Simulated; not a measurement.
# How CaS (Oldhamite, Fm-3m) expands on warming, part 2 of 3

How much does CaS (Oldhamite) expand with temperature?

Measurements to reproduce:
- heat capacity C_P per formula unit 47.4 J/mol/K near room temperature (given in “High-Throughput Prediction of Finite-Temperature Properties using the Quasi-Harmonic Approximation”, 2016, arXiv:1603.06924)

DFT LDA, scalar-relativistic, plane waves, PAW.

So far. Step 2 (Probe on a coarse mesh): The start is under -3.8 GPa at this level and looks like an insulator or semiconductor on this mesh. Step 4 (Relaxing to small residual forces and stress): The residual pressure is 0.0097 GPa, small enough for phonons. The relaxed cell has a = 5.564 Å (conventional setting).

The database entry behind the starting cell differs from later determinations by our own check (0.1 to 0.3 % short, probably kX units), so it need not match the best structure at ambient conditions.

## 5. A new level, relaxed again

The functional, the potentials or the cutoff change, so the crystal is relaxed again at the new setting.

File input.yaml:

```yaml
crystal:
  lattice:
    - [0.0, 2.7818840338, 2.7818840338]
    - [2.7818840338, 0.0, 2.7818840338]
    - [2.7818840338, 2.7818840338, 0.0]
  atoms:
    - { symbol: Ca, position: [0.0, 0.0, 0.0] }
    - { symbol: S, position: [0.5, 0.5, 0.5] }
kpoints:
  mp_grid: { grid: [8, 8, 8] }
hamiltonian:
  xc: lda
scf:
  occupations: { method: fixed }
output:
  forces: true
  stress: true
  eigenvalues: true
basis:
  ecutwfc: 550.0
relax:
  adjacent_minimum: "off"
  f_tol: 0.001
  max_steps: 60
  cell: { stress_tol: 0.01 }
```

Launch:

```
dft run input.yaml --threads 4 --pin off --max-ram 16384MiB --backend cpu --events-out ev --progress --plain --runs-dir out
```

Numbers of over 12 decimals in the logs are rounded to 6 here.

The log of the run:

```text
[...]
Crystal: 2 atoms, lattice volume = 43.057 Å³
Basis set: ecut = 550 eV, 1243 PW (Γ)
Bands: 12, of which v1, the nominal top of the filled ones, is band 8 counted from 1 (7 counted from 0)
Symmetry: 48 space group operations
[...]
k-points: 29 of 512
[...]
k-point 28: bands = [... 4 lower, -4.1785, 4.5383, 4.5383, 4.7538, 11.2028, 11.2028, 12.5164, 13.0700]
--- Relaxed structure (1 steps of the walk, 1 accepted, 1 SCFs on fresh bases) ---
[...]
cell:  # Å, volume = 43.0573 Å³
    - [0.0, 2.7818840338, 2.7818840338]
    - [2.7818840338, 0.0, 2.7818840338]
    - [2.7818840338, 2.7818840338, 0.0]
  atoms:
    - { symbol: Ca, position: [0.0, 0.0, 0.0] }
    - { symbol: S, position: [0.5, 0.5, 0.5] }
[key lines of the parts left out:]
SCF converged after 7 iterations
Free energy (F): -2646.701039 eV
Fermi energy:    6.494373 eV
P = ⅓ Tr σ = 0.0089 GPa (0.089 kbar)
```

Elapsed: 1.8 s, on 4 threads of Intel Xeon Platinum 8488C (Sapphire Rapids), shared host; peak memory 0.38 GiB.

Little changed from the start: no atom moved by 0.005 Å and no cell edge by 0.1 %.

Numbers from this step:

| Quantity | Value |
| --- | --- |
| pressure | 0.008851 GPa |

The residual pressure is 0.0089 GPa, small enough for phonons.

## 6. The quasi-harmonic study, cutoff 550 eV, k-mesh 8×8×8

The study relaxes the crystal at several strains, solves the phonons on some of them and minimises the free energy at each temperature (static energy, vibrations, the electrons in a metal, and PV under a set pressure); the q-mesh sets how far the force constants reach.

input.yaml, the sections that differ from step 5:

```yaml
output:
  eigenvalues: true
phonons:
  method: dfpt
  qmesh: [4, 4, 4]
  temperatures: { t_max: 800.0, t_step: 50 }
  thermal_expansion: {}
# crystal, kpoints, hamiltonian, scf, basis: as in step 5
# relax: removed
```

The log of the run:

```text
[...]
Crystal: 2 atoms, lattice volume = 43.057 Å³
Basis set: ecut = 550 eV, 1243 PW (Γ), exchange–correlation on 64×64×64 points (8 copies of the dense FFT grid, shifted against one another)
Bands: 12, of which v1, the nominal top of the filled ones, is band 8 counted from 1 (7 counted from 0)
Symmetry: 48 space group operations
[...]
k-points: 29 of 512
[...]
SCF iter   1: F=—  HF=-2646.705628 eV  |F-HF|=—  |Δ(HF+E_count)|=         —  Δρ=5.92e-3  dr2=1.40e-2  ethr=1.77e-3  ⟨swp⟩=4.2  Hψ=1967  notcnv=0  defer=17
[...]
SCF iter   8: F=-2646.701040 eV  HF=-2646.701040 eV  |F-HF|=9.09e-13  |Δ(HF+E_count)|=  1.36e-12  Δρ=8.65e-8  dr2=2.01e-12  ethr=1.00e-12  ⟨swp⟩=6.5  Hψ=1955  notcnv=0
SCF 1 converged in 8 iterations: F = -2646.701040 eV  dr2 = 2.01e-12
[...]
relax step   1: F+E_penalty+E_count = -2646.70104009 eV  Δ(F+E_penalty+E_count) = +0.000e0 eV  max|allowed force component| = 5.423e-30 eV/Å  Δτ_max = 0.0000 Å  (8 SCF iters, accepted)
SCF converged after 8 iterations
Free energy (F): -2646.701040 eV
[...]
Internal energy: -2646.701040 eV  (E = F + TS)
E sigma→0 (E₀):  -2646.701040 eV
Fermi energy:    6.494373 eV
[...]
--- Stress (GPa, compression-positive) ---
        0.008856       0.000000      -0.000000
        0.000000       0.008856      -0.000000
       -0.000000      -0.000000       0.008856
  P = ⅓ Tr σ = 0.0089 GPa (0.089 kbar)
--- Band table (eV; the first three rows and the last of 29) ---
  k-point 0: bands = [... 4 lower, -5.0496, 6.4944, 6.4944, 6.4944, 10.4318, 10.4318, 10.4318, 10.8220]
  k-point 1: bands = [... 4 lower, -4.9182, 5.7594, 6.2236, 6.2236, 10.4743, 10.6854, 10.6854, 11.5989]
  k-point 2: bands = [... 4 lower, -4.5838, 4.4761, 5.7074, 5.7074, 10.6233, 11.3253, 11.3253, 12.7441]
  k-point 28: bands = [... 4 lower, -4.1785, 4.5383, 4.5383, 4.7538, 11.2028, 11.2028, 12.5164, 13.0700]
── thermal expansion: 3 new cells, 3 in all ──
thermal expansion: relaxation of cell 2
thermal expansion: relaxation of cell 3
── thermal expansion: 2 new cells, 5 in all ──
thermal expansion: relaxation of cell 4
thermal expansion: lower-state search of cell 4
thermal expansion: phonons of cell 4
thermal expansion: relaxation of cell 5
thermal expansion: phonons of cell 5
── thermal expansion: 5 new cells, 10 in all ──
thermal expansion: relaxation of cell 6
thermal expansion: relaxation of cell 7
thermal expansion: relaxation of cell 8
thermal expansion: relaxation of cell 9
thermal expansion: relaxation of cell 10
thermal expansion: phonons of cell 6
thermal expansion: phonons of cell 7
--- Relaxed structure (1 steps of the walk, 1 accepted, 0 SCFs on fresh bases) ---
  F+E_penalty+E_count = -2646.70104009 eV   max|allowed force component| = 5.423e-30 eV/Å
  atoms:
    - { symbol: Ca, position: [0.0, 0.0, 0.0] }
    - { symbol: S, position: [0.5, 0.5, 0.5] }
--- Thermal expansion: 10 cells in 3 rounds, 0 GPa ---
  no lower state was reached at cell 4
  without vibrations: a 3.93435, b 3.93435, c 3.93435 Å, V 43.0630 Å³, B 67.60 GPa
  at 0 K: a 3.94288, b 3.94288, c 3.94288 Å, V 43.3438 Å³, B 66.39 GPa
  zero-point expansion: a +0.217, b +0.217, c +0.217, V +0.652 %
      T/K        a/Å        b/Å        c/Å       V/Å³ | expansion of a, b, c, V (1e-6/K)   | that of V in the mean from 25 °C | C_P, C_V (J/mol K of the cell) | B_T, B_S (GPa)
     0.00    3.94288    3.94288    3.94288    43.3438 |    0.00    0.00    0.00    0.00 |   24.29 |     0.000     0.000 |    66.39    66.39
   100.00    3.94377    3.94377    3.94377    43.3732 |    6.66    6.66    6.66   19.98 |   33.16 |    25.732    25.664 |    66.01    66.19
   200.00    3.94758    3.94758    3.94758    43.4989 |   11.62   11.62   11.62   34.86 |   37.61 |    41.828    41.415 |    64.85    65.50
   298.15    3.95245    3.95245    3.95245    43.6600 |   13.28   13.28   13.28   39.84 |       - |    46.615    45.824 |    63.57    64.67
   350.00    3.95523    3.95523    3.95523    43.7521 |   13.79   13.79   13.79   41.37 |   40.68 |    47.898    46.906 |    62.87    64.21
   450.00    3.96084    3.96084    3.96084    43.9386 |   14.52   14.52   14.52   43.56 |   42.02 |    49.463    48.073 |    61.50    63.28
   550.00    3.96671    3.96671    3.96671    44.1344 |   15.11   15.11   15.11   45.33 |   43.14 |    50.482    48.678 |    60.09    62.32
   650.00    3.97282    3.97282    3.97282    44.3385 |   15.65   15.65   15.65   46.95 |   44.17 |    51.272    49.028 |    58.64    61.33
   750.00    3.97915    3.97915    3.97915    44.5507 |   16.18   16.18   16.18   48.55 |   45.15 |    51.961    49.249 |    57.17    60.31
   800.00    3.98240    3.98240    3.98240    44.6599 |   16.46   16.46   16.46   49.37 |   45.63 |    52.289    49.330 |    56.41    59.80
  the static fit leaves 0.000 meV an atom of the energies and, of the stresses, 0.000 GPa of each cell's largest along a strain (root mean squares over the cells), whose Pulay part it has at -0.006 GPa
  vibrations' free energy: its fit passes through its cells
  the electrons' free energy at temperature is not in it: every band gap is over 0.83 eV
  free energies summed between the sampled wave vectors
  estimated error of the fitted expansion in any direction: up to 0.026e-6/K, at 800 K, with few degrees of freedom (an estimate, not a bound: it was exceeded on models of known expansion)
  by sums over the sampled wave vectors an expansion of the volume parts by up to 0.23e-6/K
  by a static energy of one degree less an expansion of the volume parts by up to 0.05e-6/K
  the FFT grids of the static calculations differ: 30 × 30 × 30, 32 × 32 × 32
  band gaps on the cells' k-points are 1.887 to 2.157 eV
```

The job ended after 4.6 min (4 threads; peak memory 1.2 GiB).

Numbers from this step:

* pressure: 0.008856 GPa
* volume expansion coefficient at 298 K: 39.84 1e-6/K
* C_P at 298 K: 23.31 J/mol-atom/K
* entropy at 298 K: 27.60 J/mol-atom/K
* isothermal bulk modulus at 298 K: 63.57 GPa
* Grüneisen parameter at 298 K: 1.453
* volume at 298 K: 21.83 Å³/atom
* principal linear expansion coefficients at 298 K: 13.28, 13.28, 13.28 1e-6/K

Strained cells of the study; zero-point energy where phonons were solved; the pressures are stresses at a fixed cutoff and can carry an offset from the finite basis. Expansion cells, by row:

```tsv
cell	|a| (Å)	|b| (Å)	|c| (Å)	V (Å³/atom)	E - E_lowest (meV/atom)	pressure, compression positive (GPa)	gap (eV)	zero-point energy (meV/atom)
1	3.934	3.934	3.934	21.53	0	0.003	1.973	-
2	3.966	3.966	3.966	22.05	2.524	-1.535	2.038	-
3	3.903	3.903	3.903	21.02	2.67	1.702	1.904	-
4	3.935	3.935	3.935	21.54	0	-0.02	1.974	38.66
5	3.954	3.954	3.954	21.86	1.034	-0.999	2.015	37.78
6	3.977	3.977	3.977	22.24	4.672	-2.056	2.06	36.78
7	3.999	3.999	3.999	22.6	10.35	-2.973	2.101	35.84
8	3.896	3.896	3.896	20.9	4.099	2.131	1.887	-
9	3.915	3.915	3.915	21.22	1	1.023	1.932	-
10	4.031	4.031	4.031	23.15	22.64	-4.218	2.157	-
```

Quasi-harmonic; a, b, c are the run's own cell vectors. Expansion, by row:

```tsv
T (K)	a (Å)	b (Å)	c (Å)	alpha (deg)	beta (deg)	gamma (deg)	cell volume (Å³/cell)	alpha_a (1e-6/K)	alpha_b (1e-6/K)	alpha_c (1e-6/K)	alpha_V (1e-6/K)	C_P (J/mol-atom/K)	C_V (J/mol-atom/K)	S (J/mol-atom/K)	B_T (GPa)	B_S (GPa)	Grueneisen	extrapolation	fit error (1e-6/K)
0	3.943	3.943	3.943	60	60	60	43.34	0	0	0	0	0	0	0	66.39	66.39	-	0	0
50	3.943	3.943	3.943	60	60	60	43.35	1.55	1.55	1.55	4.65	3.687	3.686	1.227	66.35	66.37	1.093	0	0
100	3.944	3.944	3.944	60	60	60	43.37	6.66	6.66	6.66	19.98	12.87	12.83	6.731	66.01	66.19	1.342	0	0
150	3.945	3.945	3.945	60	60	60	43.43	9.9	9.9	9.9	29.69	18.2	18.09	13.08	65.47	65.88	1.405	0	0
200	3.948	3.948	3.948	60	60	60	43.5	11.62	11.62	11.62	34.86	20.91	20.71	18.73	64.85	65.5	1.43	0	0.01
250	3.95	3.95	3.95	60	60	60	43.58	12.63	12.63	12.63	37.89	22.42	22.11	23.57	64.21	65.09	1.444	0	0.01
298.1	3.952	3.952	3.952	60	60	60	43.66	13.28	13.28	13.28	39.84	23.31	22.91	27.6	63.57	64.67	1.453	0	0.01
300	3.953	3.953	3.953	60	60	60	43.66	13.3	13.3	13.3	39.9	23.34	22.94	27.75	63.55	64.65	1.453	0	0.01
350	3.955	3.955	3.955	60	60	60	43.75	13.79	13.79	13.79	41.37	23.95	23.45	31.39	62.87	64.21	1.461	0	0.01
400	3.958	3.958	3.958	60	60	60	43.84	14.18	14.18	14.18	42.55	24.39	23.8	34.62	62.19	63.75	1.468	0	0.01
450	3.961	3.961	3.961	60	60	60	43.94	14.52	14.52	14.52	43.56	24.73	24.04	37.52	61.5	63.28	1.475	0	0.01
500	3.964	3.964	3.964	60	60	60	44.04	14.82	14.82	14.82	44.47	25.01	24.21	40.14	60.8	62.8	1.481	0	0.01
550	3.967	3.967	3.967	60	60	60	44.13	15.11	15.11	15.11	45.33	25.24	24.34	42.53	60.09	62.32	1.487	0	0.01
600	3.97	3.97	3.97	60	60	60	44.24	15.38	15.38	15.38	46.14	25.45	24.44	44.74	59.37	61.82	1.493	0	0.01
650	3.973	3.973	3.973	60	60	60	44.34	15.65	15.65	15.65	46.95	25.64	24.51	46.78	58.64	61.33	1.499	0	0.01
700	3.976	3.976	3.976	60	60	60	44.44	15.92	15.92	15.92	47.75	25.81	24.57	48.69	57.91	60.82	1.506	0	0.01
750	3.979	3.979	3.979	60	60	60	44.55	16.18	16.18	16.18	48.55	25.98	24.62	50.47	57.17	60.31	1.512	0	0.02
800	3.982	3.982	3.982	60	60	60	44.66	16.46	16.46	16.46	49.37	26.14	24.66	52.16	56.41	59.8	1.519	0	0.03
```

The expansion coefficient by temperature; values in 1e-6/K:

```tsv
temperature (K)	volume	principal 1
0	0	0
50	4.65	1.55
100	20.0	6.66
150	29.7	9.9
200	34.9	11.6
250	37.9	12.6
298	39.8	13.3
300	39.9	13.3
350	41.4	13.8
400	42.5	14.2
450	43.6	14.5
500	44.5	14.8
550	45.3	15.1
600	46.1	15.4
650	47.0	15.7
700	47.8	15.9
750	48.5	16.2
800	49.4	16.5
```

At 298 K the volume expansion is 39.8 × 10⁻⁶/K and B_T is 63.6 GPa.

## 7. Phonons on strained cells, cutoff 487.2 eV, k-mesh 12×12×12

The study relaxes the crystal at several strains, solves the phonons on some of them and minimises the free energy at each temperature (static energy, vibrations, the electrons in a metal, and PV under a set pressure); the q-mesh sets how far the force constants reach.

input.yaml, as its differences from that of step 6:

```diff
@@ -9,3 +9,3 @@
 kpoints:
-  mp_grid: { grid: [8, 8, 8] }
+  mp_grid: { grid: [12, 12, 12] }
 hamiltonian:
@@ -16,4 +16,2 @@
   eigenvalues: true
-basis:
-  ecutwfc: 550.0
 phonons:
```

The log of the run:

```text
[...]
Crystal: 2 atoms, lattice volume = 43.057 Å³
Basis set: ecut = 487.2 eV, 1067 PW (Γ), exchange–correlation on 60×60×60 points (8 copies of the dense FFT grid, shifted against one another)
Bands: 12, of which v1, the nominal top of the filled ones, is band 8 counted from 1 (7 counted from 0)
Symmetry: 48 space group operations
[...]
k-points: 72 of 1728
[...]
SCF iter   1: F=—  HF=-2646.705385 eV  |F-HF|=—  |Δ(HF+E_count)|=         —  Δρ=5.90e-3  dr2=1.41e-2  ethr=1.77e-3  ⟨swp⟩=4.2  Hψ=4903  notcnv=0  defer=33
[...]
SCF iter   8: F=-2646.700778 eV  HF=-2646.700778 eV  |F-HF|=4.55e-13  |Δ(HF+E_count)|=  8.19e-12  Δρ=7.28e-8  dr2=1.53e-12  ethr=1.00e-12  ⟨swp⟩=6.7  Hψ=4700  notcnv=0
SCF 1 converged in 8 iterations: F = -2646.700778 eV  dr2 = 1.53e-12
[...]
relax step   1: F+E_penalty+E_count = -2646.70077770 eV  Δ(F+E_penalty+E_count) = +0.000e0 eV  max|allowed force component| = 5.949e-30 eV/Å  Δτ_max = 0.0000 Å  (8 SCF iters, accepted)
SCF converged after 8 iterations
Free energy (F): -2646.700778 eV
[...]
Internal energy: -2646.700778 eV  (E = F + TS)
E sigma→0 (E₀):  -2646.700778 eV
Fermi energy:    6.494224 eV
[...]
--- Stress (GPa, compression-positive) ---
        0.007095      -0.000000       0.000000
       -0.000000       0.007095       0.000000
       -0.000000       0.000000       0.007095
  P = ⅓ Tr σ = 0.0071 GPa (0.071 kbar)
--- Band table (eV; the first three rows and the last of 72) ---
  k-point 0: bands = [... 4 lower, -5.0498, 6.4942, 6.4942, 6.4942, 10.4319, 10.4319, 10.4319, 10.8220]
  k-point 1: bands = [... 4 lower, -4.9901, 6.1309, 6.3645, 6.3645, 10.4615, 10.5499, 10.5499, 11.1951]
  k-point 2: bands = [... 4 lower, -4.8231, 5.3360, 6.0561, 6.0561, 10.4974, 10.8625, 10.8625, 11.9308]
  k-point 71: bands = [... 4 lower, -4.1786, 4.5382, 4.5382, 4.7537, 11.2028, 11.2028, 12.5164, 13.0700]
── thermal expansion: 3 new cells, 3 in all ──
thermal expansion: relaxation of cell 2
thermal expansion: relaxation of cell 3
── thermal expansion: 2 new cells, 5 in all ──
thermal expansion: relaxation of cell 4
thermal expansion: lower-state search of cell 4
thermal expansion: phonons of cell 4
thermal expansion: relaxation of cell 5
thermal expansion: phonons of cell 5
── thermal expansion: 5 new cells, 10 in all ──
thermal expansion: relaxation of cell 6
thermal expansion: relaxation of cell 7
thermal expansion: relaxation of cell 8
thermal expansion: relaxation of cell 9
thermal expansion: relaxation of cell 10
thermal expansion: phonons of cell 6
thermal expansion: phonons of cell 7
--- Relaxed structure (1 steps of the walk, 1 accepted, 0 SCFs on fresh bases) ---
  F+E_penalty+E_count = -2646.70077770 eV   max|allowed force component| = 5.949e-30 eV/Å
  atoms:
    - { symbol: Ca, position: [0.0, 0.0, 0.0] }
    - { symbol: S, position: [0.5, 0.5, 0.5] }
--- Thermal expansion: 10 cells in 3 rounds, 0 GPa ---
  no lower state was reached at cell 4
  without vibrations: a 3.93432, b 3.93432, c 3.93432 Å, V 43.0619 Å³, B 67.60 GPa
  at 0 K: a 3.94285, b 3.94285, c 3.94285 Å, V 43.3428 Å³, B 66.38 GPa
  zero-point expansion: a +0.217, b +0.217, c +0.217, V +0.652 %
[...]
0.00    3.94285    3.94285    3.94285    43.3428 |    0.00    0.00    0.00    0.00 |   24.30 |     0.000     0.000 |    66.38    66.38
   100.00    3.94374    3.94374    3.94374    43.3722 |    6.66    6.66    6.66   19.98 |   33.17 |    25.729    25.661 |    66.01    66.18
   200.00    3.94755    3.94755    3.94755    43.4979 |   11.62   11.62   11.62   34.87 |   37.62 |    41.827    41.414 |    64.85    65.50
   298.15    3.95242    3.95242    3.95242    43.6591 |   13.28   13.28   13.28   39.85 |       - |    46.614    45.823 |    63.57    64.67
   350.00    3.95520    3.95520    3.95520    43.7512 |   13.79   13.79   13.79   41.38 |   40.69 |    47.898    46.905 |    62.87    64.20
   450.00    3.96081    3.96081    3.96081    43.9377 |   14.52   14.52   14.52   43.57 |   42.03 |    49.463    48.073 |    61.50    63.27
   550.00    3.96669    3.96669    3.96669    44.1336 |   15.11   15.11   15.11   45.34 |   43.15 |    50.483    48.678 |    60.09    62.31
   650.00    3.97279    3.97279    3.97279    44.3377 |   15.65   15.65   15.65   46.96 |   44.18 |    51.272    49.028 |    58.64    61.33
   750.00    3.97912    3.97912    3.97912    44.5500 |   16.19   16.19   16.19   48.56 |   45.16 |    51.962    49.249 |    57.16    60.31
   800.00    3.98237    3.98237    3.98237    44.6592 |   16.46   16.46   16.46   49.38 |   45.64 |    52.289    49.329 |    56.41    59.80
[...]
vibrations' free energy: its fit passes through its cells
  the electrons' free energy at temperature is not in it: every band gap is over 0.83 eV
  free energies summed between the sampled wave vectors
[...]
band gaps on the cells' k-points are 1.887 to 2.157 eV
```

The job ended after 12 min (4 threads; peak memory 2.6 GiB; 47 min of CPU time).

Numbers from this step:

```
pressure                              : 0.007095 GPa
volume expansion coefficient at 298 K : 39.85 1e-6/K
```

Strained cells of the study; zero-point energy where phonons were solved; the pressures are stresses at a fixed cutoff and can carry an offset from the finite basis. Expansion cells, by row:

```tsv
cell	|a| (Å)	|b| (Å)	|c| (Å)	V (Å³/atom)	E - E_lowest (meV/atom)	pressure, compression positive (GPa)	gap (eV)	zero-point energy (meV/atom)
1	3.934	3.934	3.934	21.53	0	0	1.973	-
2	3.966	3.966	3.966	22.05	2.529	-1.538	2.038	-
3	3.903	3.903	3.903	21.02	2.664	1.699	1.904	-
4	3.935	3.935	3.935	21.54	0	-0.021	1.974	38.67
5	3.954	3.954	3.954	21.86	1.034	-1	2.015	37.79
6	3.977	3.977	3.977	22.24	4.674	-2.057	2.06	36.78
7	3.999	3.999	3.999	22.6	10.35	-2.975	2.101	35.85
8	3.896	3.896	3.896	20.9	4.098	2.13	1.887	-
9	3.915	3.915	3.915	21.22	0.999	1.022	1.932	-
10	4.031	4.031	4.031	23.15	22.65	-4.219	2.157	-
```

[end of part 2 of 3]

[Logs are printed without paths, hosts, clocks, repeated set-up lines and the standing remarks that a program may print on its own settings, such as how far it seeks lower states.]

[Hosts, paths, dates, database ids (printed as entryN), source tags and the programs' standing remarks are cut or masked in the printed files.]

[A step with changed settings may run another functional than the one named; its input shows which.]
